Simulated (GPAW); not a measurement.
# Bands by layer and vacuum level of monolayer ZrHCl, part 6 of 6

Wanted: the bands by layer, the work function or ionisation potential, and valence spectra of monolayer ZrHCl.

GPAW 26.7.0; DFT, LDA, PAW datasets of GPAW, plane waves, scalar-relativistic.

So far, work function, upper face (eV): step 3 (relaxing the atoms) 4.03; step 4 (layer-resolved bands, DOS and potential) 4.03.

### 7. Other settings

This step: DFT, LDA, PAW datasets of GPAW, plane waves, scalar-relativistic; changed: kpts = [8, 8, 1] (GPAW 26.7.0).

Other settings are tried.

run.py reads:

```python
import json
import numpy as np
from ase import Atoms
from ase.parallel import paropen
from gpaw import GPAW, PW, FermiDirac, Mixer, MixerDif, setup_paths

atoms = Atoms(['Cl', 'Zr', 'H', 'H', 'Zr', 'Cl'],
              cell=[[3.359189, 0.0, 0.0], [-1.679594, 2.909143, 0.0], [0.0, 0.0, 21.514014]],
              scaled_positions=[[0.666667, 0.333333, 0.645818], [0.333334, 0.666666, 0.567115], [0.666667, 0.333333, 0.52627], [0.333333, 0.666667, 0.47373], [0.666666, 0.333334, 0.432885], [0.333333, 0.666667, 0.354182]],
              pbc=(True, True, True))
params = dict(mode=PW(500),
              xc='LDA',
              kpts={'size': (8, 8, 1), 'gamma': True},
              occupations=FermiDirac(0.05),
              nbands=-8,
              maxiter=200,
              txt='gs.txt',
              mixer=Mixer(0.05, 8, 80))
atoms.calc = calc = GPAW(**params)
atoms.get_potential_energy()
ef = calc.get_fermi_level()
nk, ns = len(calc.get_ibz_k_points()), calc.get_number_of_spins()
out = dict(free=atoms.get_potential_energy(force_consistent=True), ef=ef, nel=calc.get_number_of_electrons(), cell=atoms.cell[:], frac=atoms.get_scaled_positions(wrap=False),
           eig=[[calc.get_eigenvalues(k, s) for k in range(nk)] for s in range(ns)], forces=atoms.get_forces(apply_constraint=False))
out['v'] = calc.get_electrostatic_potential().mean(axis=(0, 1))
dos = calc.dos(shift_fermi_level=False)
e = ef + np.arange(-30, 12, 0.05)
out['e'], out['dos'] = e - ef, dos.raw_dos(e, width=0.15)
with paropen('out.json', 'w') as f:
    json.dump(out, f, default=lambda a: a.tolist())
```

Started as:

```console
> OMP_NUM_THREADS=1 mpirun -n 4 gpaw python run.py > run.log
```

Output:

```text
__  _  _
 | _ |_)|_||  |
 |__||  | ||/\| - 26.7.0

units:  Angstrom and eV
cores:  4
OpenMP: True

Versions:

Paths:

Git-hashes:

OMP_NUM_THREADS: 1

Environment variables:
  GPAW_CPUPY:          False
  GPAW_DEBUG:          False
  GPAW_MPI_BACKEND:    cgpaw
  GPAW_MPI_OPTIONS:    None
  GPAW_NO_C_EXTENSION: False
  GPAW_NO_GPU_MPI:     False
  GPAW_TRACE:          False
  GPAW_USE_GPUS:       False

Input parameters:
  mode=PW(ecut=500.0),
  kpts=MonkhorstPack(size=(8, 8, 1), gamma=True),
  maxiter=200,
  mixer=Pulay(name='pulay', nmaxold=8, beta=0.05, weight=80, sigma=0.015, g_ss=None),
  nbands=-8,
  occupations=Occupations(name='fermi-dirac', width=0.05, fixmagmom=False),
  xc=XC(name='LDA')

Diagonalizing LCAO Hamiltonian
Converting LCAO to pw mode

           Cl

        Zr

        H  H

           Zr

        Cl

Atoms  # Å, Bohr magnetons
|   | symbol |         x |        y |         z |    initial magnetic moments |
|---|--------|-----------|----------|-----------|-----------------------------|
| 0 |     Cl |  1.679596 | 0.969713 | 13.894137 | ( 0.0000,  0.0000,  0.0000) |
| 1 |     Zr |  0.000004 | 1.939427 | 12.200920 | ( 0.0000,  0.0000,  0.0000) |
| 2 |      H |  1.679596 | 0.969713 | 11.322180 | ( 0.0000,  0.0000,  0.0000) |
| 3 |      H | -0.000001 | 1.939430 | 10.191834 | ( 0.0000,  0.0000,  0.0000) |
| 4 |     Zr |  1.679591 | 0.969716 |  9.313094 | ( 0.0000,  0.0000,  0.0000) |
| 5 |     Cl | -0.000001 | 1.939430 |  7.619877 | ( 0.0000,  0.0000,  0.0000) |

Unit cell  # Å
| periodic |         x |        y |         z |   lengths |     angles |
|----------|-----------|----------|-----------|-----------|------------|
|      yes |  3.359189 | 0.000000 |  0.000000 |  3.359189 |  90.000000 |
|      yes | -1.679594 | 2.909143 |  0.000000 |  3.359189 |  90.000000 |
|      yes |  0.000000 | 0.000000 | 21.514014 | 21.514014 | 119.999993 |

Number of symmetries: 2
Symmetry operations  # r_c * U_cc + t_c -> r_c
|   | kind |            matrix            |
|---|------|------------------------------|
| 0 |  E   |  1, 0, 0,  0, 1, 0,  0, 0, 1 |
| 1 |  i   | -1, 0, 0,  0,-1, 0,  0, 0,-1 |

BZ-sampling:
  Number of BZ points: 64
  Number of IBZ points: 34

  Monkhorst-Pack size: [8, 8, 1]
  Monkhorst-Pack shift: [0.0625, 0.0625, 0.0]

K-points  # in reciprocal-cell coordinates
|     |                                coordinates |     weight |
|-----|--------------------------------------------|------------|
|   0 | (  0.00000000,   0.00000000,   0.00000000) | 0.01562500 |
|   1 | (  0.00000000,   0.12500000,   0.00000000) | 0.03125000 |
|   2 | (  0.00000000,   0.25000000,   0.00000000) | 0.03125000 |
|   3 | (  0.00000000,   0.37500000,   0.00000000) | 0.03125000 |
|   4 | (  0.00000000,   0.50000000,   0.00000000) | 0.01562500 |
|   5 | (  0.12500000,  -0.37500000,   0.00000000) | 0.03125000 |
|   6 | (  0.12500000,  -0.25000000,   0.00000000) | 0.03125000 |
|   7 | (  0.12500000,  -0.12500000,   0.00000000) | 0.03125000 |
|   8 | (  0.12500000,   0.00000000,   0.00000000) | 0.03125000 |
|   9 | (  0.12500000,   0.12500000,   0.00000000) | 0.03125000 |
| ... |                                            |            |
|  33 | (  0.50000000,   0.50000000,   0.00000000) | 0.01562500 |

Plane wave coefficients: 5372
Cutoff: 500.0 eV

Spin-components: 1 (collinear spins)
Bands:           28
Projectors:      28
Spin-degeneracy: 2
Datatype:        complex128

  Storage: CPU
  Wave functions: 80_531_584 bytes (20_132_896 per core)
  Projectors: 83_407_712 bytes (20_851_928 per core)

Parallelization:
  kpt:    4
  domain: 1
  band:   1

Density:
  Valence electrons: 40.0
  Components: 1
  Grid points: [ 18  18 112]
  Charge: 0.0  # |e|

Potential:
  Grid points: [ 18  18 112]

species:
  Cl:
    name:    Chlorine
    Z:       17.0
    valence: 7
    core:    10
    charge:  0.0  # [|e|]
    file:    Cl.LDA.gz
    compensation charges:
      type: gauss
      rc: 0.25  # [Å]
      lmax: 2
    cutoffs:
      filter: 1.40  # [Å]
      core: 1.49  # [Å]
    projectors
    | kind |    occ | energy [eV] | rcut [Å] |
    |------|--------|-------------|----------|
    |   3s |  2.000 |     -20.688 |    0.794 |
    |   3p |  5.000 |      -8.701 |    0.794 |
    |    s |        |       6.523 |    0.794 |
    |    p |        |      18.511 |    0.794 |
    |    d |        |       0.000 |    0.794 |

    Using partial waves for Cl as LCAO basis

  Zr:
    name:    Zirconium
    Z:       40.0
    valence: 12
    core:    28
    charge:  0.0  # [|e|]
    file:    Zr.LDA.gz
    compensation charges:
      type: gauss
      rc: 0.40  # [Å]
      lmax: 2
    cutoffs:
      filter: 2.39  # [Å]
      core: 1.59  # [Å]
    projectors
    | kind |    occ | energy [eV] | rcut [Å] |
    |------|--------|-------------|----------|
    |   4s |  2.000 |     -54.491 |    1.323 |
    |   5s |  2.000 |      -4.587 |    1.323 |
    |   4p |  6.000 |     -32.510 |    1.334 |
    |   5p |  0.000 |      -1.548 |    1.334 |
    |   4d |  2.000 |      -3.736 |    1.244 |
    |    d |        |      23.475 |    1.244 |

    Using partial waves for Zr as LCAO basis

  H:
    name:    Hydrogen
    Z:       1.0
    valence: 1
    core:    0
    charge:  0.0  # [|e|]
    file:    H.LDA.gz
    compensation charges:
      type: gauss
      rc: 0.15  # [Å]
      lmax: 2
    cutoffs:
      filter: 0.85  # [Å]
      core: 0.53  # [Å]
    projectors
    | kind |    occ | energy [eV] | rcut [Å] |
    |------|--------|-------------|----------|
    |   1s |  1.000 |      -6.353 |    0.476 |
    |    s |        |      20.858 |    0.476 |
    |    p |        |       0.000 |    0.476 |

    Using partial waves for H as LCAO basis

Reference energy: -220635.642574  # eV

eigensolver:
  PPCG
  Converge bands: occupied
  niter=2

density mixing:
  Pulay-Mixer
  Linear mixing parameters: 0.05
  Old densities: 8
  Fourier metric: weight=80, sigma=0.015

occupation numbers:
  Fermi-Dirac:
    width: 0.0500  # eV

poisson solver:
  ecut: 4000.0  # eV

xc functional:
  name: None

Initialization done in: 1.734 s

convergence criteria:
- Maximum [total energy] change in last 3 cyles: 0.0005 eV / valence electron
- Maximum integral of absolute [dens]ity change: 0.0001 electrons / valence electron
- Maximum integral of absolute [eigenst]ate change: 4e-08 eV^2 / valence electron
maximum number of iterations: 200

SCF iterations
|iter     |     time |      energy | eigst |  dens |
|---------|----------|-------------|-------|-------|
|iter:   1|       0s |  -36.416898 | +0.29 |       |
|iter:   2|       2s |  -35.922484 | -1.18 | -1.18 |
|iter:   3|       5s |  -35.041890 | -1.11 | -1.23 |
|iter:   4|       7s |  -34.883904 | -1.93 | -1.40 |
|iter:   5|      10s |  -34.758105 | -1.66 | -1.52 |
|iter:   6|      12s |  -34.750734 | -2.84 | -1.85 |
|iter:   7|      15s |  -34.750956c| -3.08 | -2.08 |
|iter:   8|      17s |  -34.750265c| -3.45 | -2.44 |
|iter:   9|      20s |  -34.750392c| -4.62 | -2.79 |
|iter:  10|      22s |  -34.750291c| -4.78 | -3.10 |
|iter:  11|      25s |  -34.750290c| -5.86 | -3.62 |
|iter:  12|      27s |  -34.750290c| -6.86 | -3.70 |
|iter:  13|      30s |  -34.750288c| -6.51 | -3.95 |
|iter:  14|      32s |  -34.750288c| -7.77c| -4.45c|

Converged in 14 steps
SCF loop duration: 34.615 s (2.473 s/step)
Energy contributions relative to reference atoms: (reference = -220635.642574)

Energy contributions:
  Kinetic:          19.302357
  Coulomb:         -21.919952
  Zero:              0.669401
  External:          0.000000
  Xc:              -32.794861
  Entropy:          -0.014464
  Spinorbit:         0.000000
  ----------------------------
  Free energy:     -34.757520
  Extrapolated:    -34.750288

dipole moment: (0.000002, 0.000004, 0.000030)  # |e|*Ang

Fermi level: 1.090
Eigenvalues  # (at kpt = [0.000, 0.000, 0.000])
| band index |      eig [eV] | occ [0-2] |
|------------|---------------|-----------|
|          0 |       -48.353 |     2.000 |
|        ... |               |           |
|         11 |        -6.271 |     2.000 |
|         12 |        -4.392 |     2.000 |
|         13 |        -3.522 |     2.000 |
|         14 |        -3.522 |     2.000 |
|         15 |        -3.495 |     2.000 |
|         16 |        -3.495 |     2.000 |
|         17 |        -2.933 |     2.000 |
|         18 |         0.209 |     2.000 |
|         19 |         1.204 |     0.183 |
|         20 |         1.204 |     0.183 |
|         21 |         1.592 |     0.000 |
|         22 |         1.592 |     0.000 |
|         23 |         3.249 |     0.000 |
|         24 |         3.249 |     0.000 |
|         25 |         3.399 |     0.000 |
|         26 |         3.399 |     0.000 |
|         27 |         3.851 |     0.000 |

No gap
No difference between direct/indirect transitions

Forces  # eV/Ang
|        x |        y |        z |
|----------|----------|----------|
|  0.00001 | -0.00000 |  0.02501 |  # Cl   0
| -0.00001 |  0.00001 | -0.01862 |  # Zr   1
| -0.00000 |  0.00000 | -0.00912 |  # H    2
|  0.00000 | -0.00000 |  0.00912 |  # H    3
|  0.00001 | -0.00001 |  0.01862 |  # Zr   4
| -0.00001 |  0.00000 | -0.02501 |  # Cl   5

Force computation time: 0.249  # s
```

It took 38 s on 4 MPI ranks of Arm Neoverse V1, shared host.

The setting was moved on purpose (kpts = [8, 8, 1]), yet the run converged, and its energy lies within 1 meV an atom of the base run's, at the same geometry.

Side by side:

```csv
quantity,this run,sound run,difference
free energy (eV),-34.758,-34.753,-0.00450
Fermi energy (eV),1.0897,1.1099,-0.0202
"work function, upper face (eV)",4.058,4.0323,0.0257
"work function, lower face (eV)",4.058,4.0323,0.0257
DOS at the Fermi level (states/eV/cell),1.606,1.833,-0.227
```

### 8. Outcome

* work function: 4.03 eV

**Reading.** The Fermi level of monolayer ZrHCl lies 4.03 eV below the vacuum. The structure comes from a computed Materials Project entry, not from a measurement. The in-plane lattice is the parent's, not this functional's own. Small or evenly spaced maxima in the DOS and spectra can be ripples of the k-mesh.

[Logs are printed without paths, hosts, clocks, repeated set-up lines and the standing remarks that a program may print on its own settings, such as how far it seeks lower states.]

[Hosts, paths, dates, database ids (printed as entryN), source tags and the programs' standing remarks are cut or masked in the printed files.]

[Maps of the electrostatic potential energy from the unnamed code leave out the sawtooth potential of an applied field or a dipole correction, so their vacuum need not be flat; work functions include it.]
